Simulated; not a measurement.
# ZnS (F-43m): F_S, q = +1, part 2 of 2

How does the lattice of ZnS (F-43m) respond to F_S at charge +1, and which states lie at the filling edge? The model is a cell of 54 host atoms with 1 S taken out and 1 F put in.

Plane-wave PAW DFT, r2SCAN; relaxation and single points of a defect supercell at fixed charge in a uniform background.

So far: The structure; Geometry, r2SCAN.

## (3) Levels and charges at this geometry

Level of this step: plane-wave PAW DFT, r2SCAN; single point of a charged defect supercell on the structure relaxed with r2SCAN; PAW set soft_1.

Defect states can disperse in a cell of this size, so the energy is taken again at a 2×2×2 shifted mesh, on the relaxed structure. This run also reports how far each state near the gap is spread.

The sampling is now a 2×2×2 shifted mesh.

qp1.point/input.yaml

```yaml
crystal:
  checkpoint: "../qp1.relax.run"
  host: checkpoint
total_charge: 1
basis:
  ecutwfc: 500
  xc_grid: 2
hamiltonian:
  xc: r2scan
  pseudopotentials: { kind: paw, paw: { folder: soft_1 } }
kpoints:
  mp_grid: { grid: [2, 2, 2], shift: [0.5, 0.5, 0.5] }
scf:
  occupations: { method: fermi_dirac, width: 0.01 }
  max_iter: 100
output:
  forces: true
  eigenvalues: true
  charged_corrections:
    epsilon: 6.09
    static_epsilon: 9.21
    defect_position: [0.25, 0.583333, 0.583333]
  eigenstates: { localisation: true }
  populations: true
  band_densities: [{ bands: [v1, v1] }, { bands: [c1, c1] }]
  write_density: true
  write_potential: true
  volumetric_format: npy
  elf: true
checkpoint:
  read: "../qp1.relax.run"
  write: "../qp1.point.run"
  compress: false
  write_wavefunctions: false
  write_every: 100000
```

Command:

```console
$ dft run input.yaml --threads 4 --pin off --max-ram 15073MiB --backend cpu --events-out ev --progress --plain --runs-dir out
```

Numbers of over 12 decimals in the logs are rounded to 6 here.

Log:

```text
[...]
crystal.checkpoint: the structure is that of <dir>, a `relax` run, at its step 15: its result, under r2scan at a charge of 1 e; 54 atoms read, 0 with a starting moment; crystal.structure_sha256 for this input is
[...]
Crystal: 54 atoms, lattice volume = 1057.178 Å³
Basis set: ecut = 500 eV, 26813 PW (Γ), exchange–correlation on 180×180×180 points (8 copies of the dense FFT grid, shifted against one another)
Bands: 297, of which v1, the nominal top of the filled ones, is band 243 counted from 1 (242 counted from 0)
Symmetry: 1 space group operations
[...]
k-points: 4 of 8 (time reversal used)
[...]
Stability of the state it starts from, as read at its close in the unpolarized treatment: not read negative (Ritz values of 1 − χ₀K, real part plus size of imaginary part, from 0.98 to 1.3, by its mixing steps under no symmetry)
[...]
SCF iter   8: F=-114212.011582 eV  HF=-114212.011582 eV  |F-HF|=2.35e-8  |Δ(HF+E_count)|=   2.01e-7  Δρ=1.61e-6  dr2=2.44e-8  dr2_τ=1.02e-9  ethr=2.06e-11  ⟨swp⟩=17.5  Hψ=12136  notcnv=0
SCF 1 converged in 8 iterations: F = -114212.011582 eV  dr2 = 2.44e-8
[...]
SCF converged after 8 iterations
Free energy (F): -114212.011582 eV
[...]
Internal energy: -114212.011582 eV  (E = F + TS)
E sigma→0 (E₀):  -114212.011582 eV
Fermi energy:    6.814718 eV
[...]
--- Forces (eV/Å), atoms counted from 1 ---
  atom   1  Zn     0.02354290     0.02514032     0.02389660
  atom   2  S     -0.02862372    -0.03293072    -0.02453638
  [... 1 atom left out ...]
  atom   4  S     -0.02923523    -0.02720348    -0.02830288
  [... 1 atom left out ...]
  atom   6  S     -0.00450299    -0.02997598    -0.02388236
  [... 3 atoms left out ...]
  atom  10  F     -0.01920293    -0.05095717    -0.02120987
  [... 1 atom left out ...]
  atom  12  S     -0.02371873    -0.01842637    -0.02903614
  [... 3 atoms left out ...]
  atom  16  S     -0.01247197    -0.02022198    -0.01247686
  atom  17  Zn     0.00899254     0.02107014     0.02261426
  [... 4 atoms left out ...]
  atom  22  S     -0.02010790    -0.03124980    -0.01175803
  [... 6 atoms left out ...]
  atom  29  Zn     0.01441732     0.01664158     0.01775499
  [... 3 atoms left out ...]
  atom  33  Zn     0.02199931     0.02314649     0.01050380
  [... 1 atom left out ...]
  atom  35  Zn     0.00885670     0.00770625     0.01147757
  [... 19 atoms left out ...]
  max |Σ_I F_I| component: 1.43e-3 eV/Å
--- Charged-cell corrections in eV (Makov–Payne, q = +1.000 e, ε = 6.090 of the electrons, 9.210 with the ions) ---
[...]
E_corr1          = +0.335193  (monopole, q²α_M/2εL)
  F Makov-Payne    = n/a  (the rows are of the electrons' constant alone; dft place-levels tells what screens the charge)
[...]
--- Band table (eV) ---
[...]
[... further k-points left out ...]
--- Löwdin populations: 54 sites ---
  site symbol       q [e]
     0     Zn     10.6709
     1      S      7.1241
  [... 1 atom left out ...]
     3      S      7.1180
  [... 1 atom left out ...]
     5      S      7.1227
  [... 3 atoms left out ...]
     9      F      7.7663
  [... 1 atom left out ...]
    11      S      7.1232
  [... 3 atoms left out ...]
    15      S      7.1179
    16     Zn     10.6950
  [... 4 atoms left out ...]
    21      S      7.1227
  [... 6 atoms left out ...]
    28     Zn     10.6237
  [... 3 atoms left out ...]
    32     Zn     10.6946
  [... 1 atom left out ...]
    34     Zn     10.6229
  [... 19 atoms left out ...]
  spilling = 0.010215 (of n_electrons = 486.000000)
--- Band densities, each state counted as filled ---
  window                                       electrons  max residual (eV)  cut levels
  bands: [v1, v1]                               2.000000             2.3e-9           0
  bands: [c1, c1]                               2.000000             1.2e-4           0
```

Wall time 2.8 min (4 threads of Intel Xeon Platinum 8375C at 2.90GHz (Ice Lake), shared host); peak memory 7.2 GiB; 10 min of CPU time.

Under r2SCAN at a 2×2×2 shifted mesh the largest force component on this structure is 0.05 eV/Å.

States next to the filling edge at the first k-point, on the run's own zero (eigenstates.tsv). The participation number counts the atoms that a state is spread over, of 54; bands count from 0.

```tsv
spin	band	energy (eV)	occupation	participation	largest share on	share
both	237	4.766	2.00	37.4	S22	0.04
both	238	4.873	2.00	37.8	S24	0.05
both	239	4.946	2.00	39.7	S36	0.04
both	240	4.946	2.00	39.2	S38	0.04
both	241	5.355	2.00	35.7	S24	0.05
both	242	5.356	2.00	36.4	S24	0.05
both	243	8.267	0.00	26.1	F10	0.09
both	244	8.928	0.00	36.2	Zn17	0.08
both	245	9.403	0.00	44.6	Zn3	0.05
both	246	9.451	0.00	44.5	Zn23	0.04
both	247	9.560	0.00	33.9	Zn33	0.07
```

Under r2SCAN at the first k-point of a 2×2×2 shifted mesh, the highest filled state is spread over 36 of 54 atoms, and the lowest empty one, 2.91 eV above it, is spread over 26 of 54 atoms.

Löwdin populations of the atoms near the centre, and their excess over far atoms of the same element, which can also hold differences between inequivalent host sites (the log counts sites from 0):

```tsv
atom	distance from the centre (Å)	electrons	excess
F10	0.48	7.766	-
Zn29	2.29	10.624	-0.050
Zn35	2.30	10.623	-0.051
Zn17	2.76	10.695	0.021
Zn33	2.76	10.695	0.021
S4	3.73	7.118	-0.007
S16	3.74	7.118	-0.007
S6	3.80	7.123	-0.002
```

Smooth density of the highest filled band in the ac plane at fractional y = 0.583, through the centre, with atoms of S and F within 0.45 Å of it.

Ten steps, logarithmic in the rise over the least value, from '0' (0.00 × 1e-3 Å⁻³) to '9' (7.33 × 1e-3 Å⁻³), each cell a mean:
```
24567998654344579987533335798753
42246898377422468965764124687356
74214677799741136768986311356688
86311356799753013578997520134688
65420124567653100246776520013467
54320001344442221113454321111244
43210000125653455431365323444234
32110012113664578875257535777642
32100036631244579987523335799865
53100015874012468864652124677566
74210001464101246788975201467788
85310000011100013689986410146899
75310000000000001357876420013577
54322111101112221124565422211245
66444443211223455421467544554225
67656776532344567764257756887643
34557998664244578986424557899875
52146897477423457853652235798567
85213677688741235667875213578799
86411246788752012468886411246899
76420013566642000135665310124678
65322110234322222112444211111345
77544542124643455531256423443125
77667876423764578875257545776523
```
Columns run along a (11.4 Å), rows up along c (11.4 Å). Atoms in or near the plane, at fractional coordinates: S at (0.25, 0.25), F at (0.28, 0.61), S at (0.25, 0.92), S at (0.59, 0.25), S at (0.58, 0.58), S at (0.58, 0.92), S at (0.92, 0.25), S at (0.92, 0.58), S at (0.92, 0.92).

Smooth density of the lowest empty band in the ac plane at fractional y = 0.583, through the centre, with atoms of S and F within 0.45 Å of it.

Ten steps, logarithmic in the rise over the least value, from '_' (0.01 × 1e-2 Å⁻³) to '@' (7.40 × 1e-2 Å⁻³), each cell a mean:
```
......____::==++++==--------..__..::::..__..::------==****==::::
--....__..::----==++--........__..::....::..........::==++--==++
==::........--==++**++--________..::::::::::..______..--++******
--....::::::::--==++++==::__________..........______..::==++++==
----============----::....__________________________..........::
******++++==++++++++==--..____________..::::::..____....__..--++
########**++==++******++==::__......__..----==--::__..::::..--**
##%%%%##**++::::==++****++==::..====--..--========--..==++==::++
**##%%%%##++::**%%**++******==::++**++==--==++++++++====****++::
--++######**--**@@@@++==****++--==++====++====++++++++++++++**==
----++******++==++##++::==++++--::====--============++++++--++++
--..--==++******++==--====++==--::::----------::------==--::--++
::....::==++****####******++==--::........__....::::::::::..__::
....__..::--++**####%%####**++--::....__________............____
......____..::==**##%%%%%%##++--................________________
__........--------++######**++::::----::..__....________________
________..--++++++----++**++==..==**++==::__________..::::::::..
__________::--==++**++::::::....++**++----::....______::::..::::
______..::--==++==++**==::____..==++++++**++--::..____..::::::::
______..::--==++**====--::........----==****++--::....____..::..
______..::--==++++++--..______________..==++++==--::::..________
______....::--==++++++==::..__________..--==++++==----::..______
....____..::--====++++====::..________..--====++++======::..____
__..______::--============--..____........----====++++++==::____
```
Columns run along a (11.4 Å), rows up along c (11.4 Å). Atoms in or near the plane, at fractional coordinates: S at (0.25, 0.25), F at (0.28, 0.61), S at (0.25, 0.92), S at (0.59, 0.25), S at (0.58, 0.58), S at (0.58, 0.92), S at (0.92, 0.25), S at (0.92, 0.58), S at (0.92, 0.92).

Valence density in the ac plane at fractional y = 0.583, through the centre, with atoms of S and F within 0.45 Å of it. It is the smooth field of the valence electrons, not physical close to the nuclei.

Values in e/Å³, 13 rows by 16 columns, each cell a mean:
```
0.3 0.2 0.6 0.9 0.8 0.5 0.3 0.4 1.0 0.8 0.7 0.3 0.3 0.8 0.8 0.8
0.4 0.1 0.2 0.7 0.9 0.7 0.1 0.1 0.5 0.8 0.9 0.2 0.1 0.3 0.8 1.0
0.3 0.1 0.0 0.1 0.4 0.4 0.1 0.0 0.1 0.3 0.5 0.2 0.0 0.1 0.2 0.5
0.2 0.1 0.0 0.1 0.2 0.7 0.4 0.2 0.2 0.2 0.4 0.4 0.2 0.2 0.2 0.3
0.2 0.1 0.1 1.4 3.1 0.7 0.5 0.4 0.9 0.8 0.5 0.4 0.3 0.7 0.9 0.6
0.4 0.1 0.0 0.6 3.9 1.3 0.1 0.2 0.8 0.7 0.9 0.2 0.1 0.5 0.7 0.9
0.4 0.1 0.0 0.0 0.1 0.2 0.1 0.0 0.2 0.6 0.7 0.2 0.0 0.1 0.4 0.7
0.3 0.1 0.1 0.1 0.1 0.1 0.1 0.1 0.1 0.1 0.3 0.3 0.1 0.1 0.1 0.3
0.5 0.3 0.4 0.7 0.4 0.3 0.3 0.3 0.6 0.6 0.4 0.5 0.3 0.6 0.6 0.4
0.4 0.2 0.5 0.9 0.8 0.6 0.2 0.3 0.9 0.7 0.8 0.2 0.2 0.7 0.7 0.9
0.4 0.1 0.1 0.5 0.9 0.6 0.1 0.1 0.3 0.8 0.9 0.3 0.1 0.2 0.6 0.9
0.3 0.1 0.0 0.1 0.2 0.3 0.1 0.1 0.1 0.2 0.4 0.2 0.1 0.0 0.1 0.3
0.5 0.3 0.3 0.4 0.3 0.5 0.4 0.2 0.4 0.3 0.4 0.5 0.3 0.3 0.4 0.3
```
Columns run along a (11.4 Å), rows up along c (11.4 Å). Atoms in or near the plane, at fractional coordinates: S at (0.25, 0.25), F at (0.28, 0.61), S at (0.25, 0.92), S at (0.59, 0.25), S at (0.58, 0.58), S at (0.58, 0.92), S at (0.92, 0.25), S at (0.92, 0.58), S at (0.92, 0.92).

From the caveats of place-levels on the r2SCAN run of this state at a 2×2×2 shifted mesh, each cut to its opening words:

- charge +1: its alignment with the host at atomic sites is doubtful: the mean over the far sites moves by -0.0709 eV from their farther parts to their nearer, more than [...]

## (4) What came out

| Item | Value |
| --- | --- |
| charge | +1 |
| total moment | none, the run has no spin polarisation |
| energy gained in the first finished relaxation of this state as set up | 0.88 eV, from the randomly displaced start |
| largest displacement from the ideal sites | 0.47 Å |
| neighbours of F10 | Zn 2.04, Zn 2.04, Zn 3.06, Zn 3.06, S 3.47, S 3.48, S 3.48, S 3.48 Å |
| correction by place-levels, image charge and alignment (r2SCAN) | 0.05 eV |
| move of F10 off its site | 0.47 Å |
| highest filled state at the first k-point | spread over 36 of 54 atoms |
| lowest empty state at the first k-point | 2.91 eV above it, spread over 26 of 54 atoms |

At charge +1 the cell relaxes by 0.88 eV from its start (a figure that depends in part on that start) in its first finished relaxation; after the last one (r2SCAN) atoms stand up to 0.47 Å from the ideal sites; at the first k-point the highest filled state is spread over 36 of 54 atoms and the lowest empty one lies 2.91 eV above it. place-levels (r2SCAN) holds charge +1 at 0 μB, and puts (+1/0) at 2.46 eV (no change of the lowest state) above the valence top, with a gap of 2.70 eV. The energy fell by 0.884 eV from the randomly displaced start; against the sites as typed, F10 ends farthest off, by 0.47 Å, once the mean shift is taken out. Against a neutral run at the same places, place-levels reads the difference in charge as narrow (1.44 Å where it is widest against the cell, wide from 1.62 Å); the carrier so read can be that of either run. What this leaves open: r2SCAN makes the gap too small and tends to spread out bound carriers.

[Logs are printed without paths, hosts, clocks, repeated set-up lines and the standing remarks that a program may print on its own settings, such as how far it seeks lower states.]

[Hosts, paths, dates, database ids (printed as entryN), source tags and the programs' standing remarks are cut or masked in the printed files.]

[A defect's name tells the site on which it was built; relaxed atoms can leave that site.]

[For some hosts the program warned that the k-mesh of the response run may be too coarse for force constants and the static dielectric constant; such warnings are not shown here.]
